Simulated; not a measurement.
# Optical spectrum of GaSb, level by level

How far do the settings move the optical read-outs of GaSb? The cell comes from an older database entry, whose edges can differ from later determinations, mostly by under a per cent.

Main program and level: unnamed code; DFT, PBE, plane-wave PAW, default files, scalar-relativistic, independent-particle optical response without local fields.

The database entry behind the starting cell differs from later determinations by our own check (about 0.4 % long), so it need not match the best structure at ambient conditions.

## 1. Starting point

The structure is cubic, space group F-43m (No. 216). The conventional cell has a = 6.118 Å, b = 6.118 Å, c = 6.118 Å, α = 90.00°, β = 90.00°, γ = 90.00°. Nearest to Sb lie 4 Ga at 2.65 Å. Ga has 4 Sb at 2.65 Å nearest. Farther neighbours are not listed.

## 2. Spectrum

The spectrum is a sum over vertical transitions between filled and empty bands at the fixed density, so many empty bands are needed.

input.yaml

```yaml
crystal:
  lattice:
    - [0.0, 3.059, 3.059]
    - [3.059, 0.0, 3.059]
    - [3.059, 3.059, 0.0]
  atoms:
    - { symbol: Sb, position: [0.75, 0.75, 0.75] }
    - { symbol: Ga, position: [0.0, 0.0, 0.0] }
kpoints:
  mp_grid: { grid: [8, 8, 8] }
scf:
  occupations: { method: fermi_dirac, width: 0.05 }
hamiltonian:
  xc: pbe
  pseudopotentials: { kind: paw }
output:
  optics:
    e_range: [0, 22]
    de: 0.05
    sigma: 0.1
    drude_damping: 0.1
    nscf_kmesh: { grid: [14, 14, 14] }
    bands: { spectra_wanted_up_to: 22 }
```

On the command line:

```
$ dft run input.yaml --threads 4 --pin off --max-ram 8192MiB --backend cpu --events-out ev --progress --plain --runs-dir out
```

Numbers of over 12 decimals in the logs are rounded to 6 here.

What it wrote:

```text
[...]
Crystal: 2 atoms, lattice volume = 57.249 Å³
Basis set: ecut = 420 eV, 1139 PW (Γ)
Bands: 18, of which v1, the nominal top of the filled ones, is band 14 counted from 1 (13 counted from 0)
[...]
Space group: F-43m (ITA 216), of the structure as read, at distance tolerance 3.9e-5 Å
k-points: 29 of 512 (time reversal used)
[...]
preconditioner: auto → none  [insulator: Δε(μ)=0.371 eV  Ē_g=14.585 eV  σ=0.050 eV  W_gap=0.67  n_scr=14 (ndim 8)  ℏωp=20.8 eV  f_vac=0.091  D(μ)=0.06/eV (n_scr^D=0)  ε∞_Penn≈3.0]
[...]
SCF 1 converged in 8 iterations: F = -10267.814506 eV  dr2 = 9.80e-12
[...]
SCF converged after 8 iterations
Free energy (F): -10267.814506 eV
[...]
Fermi energy:    7.775938 eV
[...]
(head of the table of spectra)
# intraband_term = drude
# n_periodic_directions = 3
# eps1_interband_at_0(xx yy zz xy xz yz) = 20.282723 20.282723 20.282723 -0.000000 -0.000000 0.000000
# eps1_interband_at_0_completed(xx yy zz) = 20.333553 20.333553 20.333553
# k_sum = mesh_cells
# eps2_relative_error = 0.0004
# drude_weight_relative_error = 0.0126
# eps1_interband_at_0_relative_error = 0.0037
# f_sum_interband_n_eff(xx yy zz) = 17.121221 17.121221 17.121221
# f_sum_interband_n_eff_momentum_only(xx yy zz) = 9.411579 9.411579 9.411579
# fermi_ev = 7.908231
# fermi_mp_grid = 14 14 14
# fermi_mp_shift = 0 0 0
# occupation_method = fermi_dirac
# smearing_width_ev = 5e-2
# drude_damping_ev = 1e-1
# drude_plasma_energy_squared_ev2(xx yy zz xy xz yz) = 0.041287 0.041287 0.041287 0.000000 -0.000000 0.000000
# drude_plasma_energy_ev(xx yy zz) = 0.203193 0.203193 0.203193
# f_sum_intraband_n_eff(xx yy zz) = 0.001714 0.001714 0.001714
# f_sum_n_eff(xx yy zz) = 17.122935 17.122935 17.122935 of n_electrons = 28.000000
```

Elapsed: 55 s, on 4 threads of Intel Xeon Platinum 8488C (Sapphire Rapids), shared host; peak memory 1.6 GiB; 3.6 min of CPU time.

This step gave:

```
main peak of the optical conductivity above 1 eV, first axis : 3.605 eV
centre of weight of the strongest loss peak in the window    : 14.17 eV
Drude plasma energy, first axis                              : 0.2032 eV
bands summed                                                 : 49
spectra valid up to                                          : 33.65 eV
program's estimate of the k-sum error in Im epsilon          : 0.04 %
electrons in the f-sum                                       : 17.12
```

The Im ε, any direction has structure finer than the step of the table below, so its rows give means over 1 eV, whole bins alone (the curve runs from 0.3 to 22 eV). Peaks (eV: height): 1.6: 22.4, 3.6: 36.4.

Im ε, any direction against photon energy; means over each step:

```csv
photon energy (eV),"Im ε, any direction"
1,4.53
2,17.0
3,18.3
4,19.0
5,9.27
6,4.11
7,2.36
8,1.90
9,1.17
10,0.782
11,0.573
12,0.445
13,0.280
14,0.247
15,0.179
16,0.152
17,0.159
18,0.180
19,0.176
20,0.150
21,0.118
```

## 3. Sum at the mesh points, 13×13×13

Without k·p interpolation the sum runs over the mesh points alone, as most programs do it; it is cheaper and noisier.

Changes to input.yaml since step 2:

```diff
@@ -21,3 +21,4 @@
     drude_damping: 0.1
-    nscf_kmesh: { grid: [14, 14, 14] }
+    nscf_kmesh: { grid: [13, 13, 13] }
+    kdotp_interpolation: "off"
     bands: { spectra_wanted_up_to: 22 }
```

What it wrote:

```text
[...]
Crystal: 2 atoms, lattice volume = 57.249 Å³
Basis set: ecut = 420 eV, 1139 PW (Γ)
Bands: 18, of which v1, the nominal top of the filled ones, is band 14 counted from 1 (13 counted from 0)
[...]
k-points: 29 of 512 (time reversal used)
[...]
SCF 1 converged in 8 iterations: F = -10267.814506 eV  dr2 = 9.80e-12
[...]
SCF converged after 8 iterations
Free energy (F): -10267.814506 eV
[...]
Fermi energy:    7.775938 eV
[...]
(head of the table of spectra)
# intraband_term = drude
# n_periodic_directions = 3
[...]
# eps1_interband_at_0_completed(xx yy zz) = 202.906723 202.906723 202.906723
# k_sum = mesh_points (output.optics.kdotp_interpolation: off)
# f_sum_interband_n_eff(xx yy zz) = 17.189082 17.189082 17.189082
# f_sum_interband_n_eff_momentum_only(xx yy zz) = 9.482790 9.482790 9.482790
# fermi_ev = 7.810036
# fermi_mp_grid = 13 13 13
# fermi_mp_shift = 0 0 0
# occupation_method = fermi_dirac
# smearing_width_ev = 5e-2
# intraband_participation_number = 12.703045 of 2197 mesh points
# intraband_mesh_spread = 5.501380
# drude_damping_ev = 1e-1
[...]
# drude_plasma_energy_ev(xx yy zz) = 0.155883 0.155883 0.155883
# intraband_mesh_error_estimate(xx yy zz lowest highest) = -0.852538 -0.852538 -0.852538 -0.852538 -0.852538
# f_sum_intraband_n_eff(xx yy zz) = 0.001009 0.001009 0.001009
# f_sum_n_eff(xx yy zz) = 17.190474 17.190474 17.190474 of n_electrons = 28.000000
```

Elapsed: 6.2 s, on 4 threads; peak memory 0.6 GiB.

Read-outs, printed or worked out from the files:

* centre of weight of the strongest loss peak in the window: 14.22 eV
* Drude plasma energy, first axis: 0.1559 eV
* spectra valid up to: 33.84 eV
* electrons in the f-sum: 17.19

The sum runs over mesh points 0.14 Å⁻¹ apart with no interpolation, so peaks are partly noise of the mesh, and the Drude plasma energy, a sum over the Fermi surface, isn't converged.

The Im ε has structure finer than the step of the table below, so its rows give means over 1 eV, whole bins alone (the curve runs from 0.3 to 22 eV). Peaks (eV: height): base run 1.6: 22.4, 3.6: 36.4; sum at the mesh points, 13×13×13 0.9: 12.6, 1.6: 32.1, 2.4: 17.5, 3.0: 23.9, 3.5: 39.1, 4.1: 23.6, 5.3: 9.73.

The runs together. The Im ε by photon energy; means over each step:

```csv
photon energy (eV),base run,"sum at the mesh points, 13×13×13"
1,4.53,6.70
2,17.0,15.9
3,18.3,18.1
4,19.0,19.7
5,9.27,8.74
6,4.11,4.13
7,2.36,2.51
8,1.90,1.80
9,1.17,1.19
10,0.782,0.820
11,0.573,0.539
12,0.445,0.444
13,0.280,0.294
14,0.247,0.247
15,0.179,0.181
16,0.152,0.152
17,0.159,0.153
18,0.180,0.180
19,0.176,0.183
20,0.150,0.146
21,0.118,0.115
```

The Drude plasma energy along the first axis goes from 0.203 to 0.156 eV and the centre of weight of the strongest loss peak stays at 14.2 eV, in 11 % of the base run's time.

## 4. Norm-conserving files

Norm-conserving potentials need a higher cutoff and treat the core region otherwise than PAW, so they check the potentials.

This step: DFT, PBE, plane waves, norm-conserving files, scalar-relativistic, independent-particle optical response without local fields.

input.yaml, the sections that differ from step 3:

```yaml
hamiltonian:
  xc: pbe
  pseudopotentials: { kind: nc }
output:
  optics:
    e_range: [0, 22]
    de: 0.05
    sigma: 0.1
    drude_damping: 0.1
    nscf_kmesh: { grid: [14, 14, 14] }
    bands: { spectra_wanted_up_to: 22 }
# crystal, kpoints, scf: as in step 3
```

What it wrote:

```text
[...]
Crystal: 2 atoms, lattice volume = 57.249 Å³
Basis set: ecut = 1088.45545 eV, 4645 PW (Γ)
Bands: 18, of which v1, the nominal top of the filled ones, is band 14 counted from 1 (13 counted from 0)
[...]
k-points: 29 of 512 (time reversal used)
[...]
SCF 1 converged in 8 iterations: F = -4661.686901 eV  dr2 = 2.57e-9
[...]
SCF converged after 8 iterations
Free energy (F): -4661.686901 eV
[...]
Fermi energy:    8.307015 eV
[...]
(head of the table of spectra)
# intraband_term = drude
# n_periodic_directions = 3
[...]
# eps1_interband_at_0_completed(xx yy zz) = 20.370513 20.370513 20.370513
# k_sum = mesh_cells
# eps2_relative_error = 0.0007
# drude_weight_relative_error = 0.0183
# eps1_interband_at_0_relative_error = 0.0037
# f_sum_interband_n_eff(xx yy zz) = 17.726416 17.726416 17.726416
# f_sum_interband_n_eff_momentum_only(xx yy zz) = 18.541872 18.541872 18.541872
# fermi_ev = 8.439198
# fermi_mp_grid = 14 14 14
# fermi_mp_shift = 0 0 0
# occupation_method = fermi_dirac
# smearing_width_ev = 5e-2
# drude_damping_ev = 1e-1
[...]
# drude_plasma_energy_ev(xx yy zz) = 0.203109 0.203109 0.203109
# f_sum_intraband_n_eff(xx yy zz) = 0.001713 0.001713 0.001713
# f_sum_n_eff(xx yy zz) = 17.728128 17.728128 17.728128 of n_electrons = 28.000000
```

It took 63 s on 4 threads; peak memory 2.3 GiB.

Numbers from this step:

```
centre of weight of the strongest loss peak in the window : 13.87 eV
Drude plasma energy, first axis                           : 0.2031 eV
spectra valid up to                                       : 33.68 eV
program's estimate of the k-sum error in Im epsilon       : 0.07 %
electrons in the f-sum                                    : 17.73
```

The Im ε has structure finer than the step of the table below, so its rows give means over 0.5 eV, whole bins alone (the curve runs from 0.3 to 22 eV). Peaks (eV: height): base run 1.65: 22.4, 3.60: 36.4; norm-conserving files 1.65: 22.4, 3.60: 36.4.

The runs together. Table of Im ε by photon energy; means over each step:

```csv
photon energy (eV),base run,norm-conserving files
1.0,3.50,3.50
1.5,14.6,14.7
2.0,17.0,17.0
2.5,13.0,13.0
3.0,17.8,17.8
3.5,28.7,28.7
4.0,15.8,15.8
4.5,11.1,11.1
5.0,10.1,10.1
5.5,5.87,5.87
6.0,4.03,4.03
6.5,2.88,2.88
7.0,2.23,2.22
7.5,2.30,2.29
8.0,1.91,1.91
8.5,1.45,1.44
9.0,1.14,1.14
9.5,1.01,1.00
10.0,0.746,0.745
10.5,0.630,0.628
11.0,0.566,0.564
11.5,0.531,0.528
12.0,0.443,0.441
12.5,0.356,0.354
13.0,0.259,0.257
13.5,0.278,0.275
14.0,0.248,0.246
14.5,0.208,0.205
15.0,0.176,0.173
15.5,0.164,0.161
16.0,0.144,0.148
16.5,0.166,0.191
17.0,0.162,0.196
17.5,0.147,0.173
18.0,0.179,0.230
18.5,0.203,0.287
19.0,0.165,0.231
19.5,0.171,0.238
20.0,0.148,0.215
20.5,0.120,0.173
21.0,0.121,0.181
21.5,0.114,0.168
```

The conductivity's main peak above 1 eV stays at 3.61 eV, the Drude plasma energy along the first axis stays at 0.203 eV and the centre of weight of the strongest loss peak goes from 14.2 to 13.9 eV, at about the same cost.

## 5. The ladder

Times are for 4 threads of Intel Xeon Platinum 8488C (Sapphire Rapids), shared host. The runs compared:

```csv
no.,run,"Drude plasma energy, first axis (eV)",centre of weight of the strongest loss peak in the window (eV),time,memory (GiB)
1,spectrum,0.2032,14.17,55 s,1.6
2,"sum at the mesh points, 13×13×13 (k not converged)",0.1559,14.22,6.2 s,0.60
3,norm-conserving files,0.2031,13.87,63 s,2.3
```

## 6. Summary of results

| Property | Result |
| --- | --- |
| main peak of the optical conductivity above 1 eV, first axis | 3.61 eV |
| Drude plasma energy, first axis | 0.203 eV |
| centre of weight of the strongest loss peak in the window, first axis | 14.2 eV |

The Drude plasma energy along the first axis moves most in “sum at the mesh points, 13×13×13” (-23 %). It changes by under 1 % in “norm-conserving files”. Along x the bare Drude plasma energy is 0.2 eV; Re ε first rises through zero at 14.05 eV, higher, since interband strength adds to the carriers'. Across the runs of step 5 the Drude plasma energy, first axis runs from 0.156 eV (sum at the mesh points, 13×13×13 (k not converged)) to 0.203 eV (spectrum), while the wall time spans a factor of 10. In the base run ε includes the program's bounded estimate of what the bands above those summed add. The carriers' damping of 0.1 eV is typed, not computed; at 0.8 eV the carriers give 0 % of Im ε along the first axis; the rest comes from the sum over bands, which at low energy also holds close bands and the noise of the mesh. Spin-orbit coupling is left out although heavy atoms are present. The gap is so small that the smearing puts carriers across it; at a true gap they would be absent, and excitons are missing too. The Fermi-Dirac width of 0.05 eV acts as an electron temperature of 580 K in the carriers' term.

[Logs are printed without paths, hosts, clocks, repeated set-up lines and the standing remarks that a program may print on its own settings, such as how far it seeks lower states.]

[Hosts, paths, dates, database ids (printed as entryN), source tags and the programs' standing remarks are cut or masked in the printed files.]
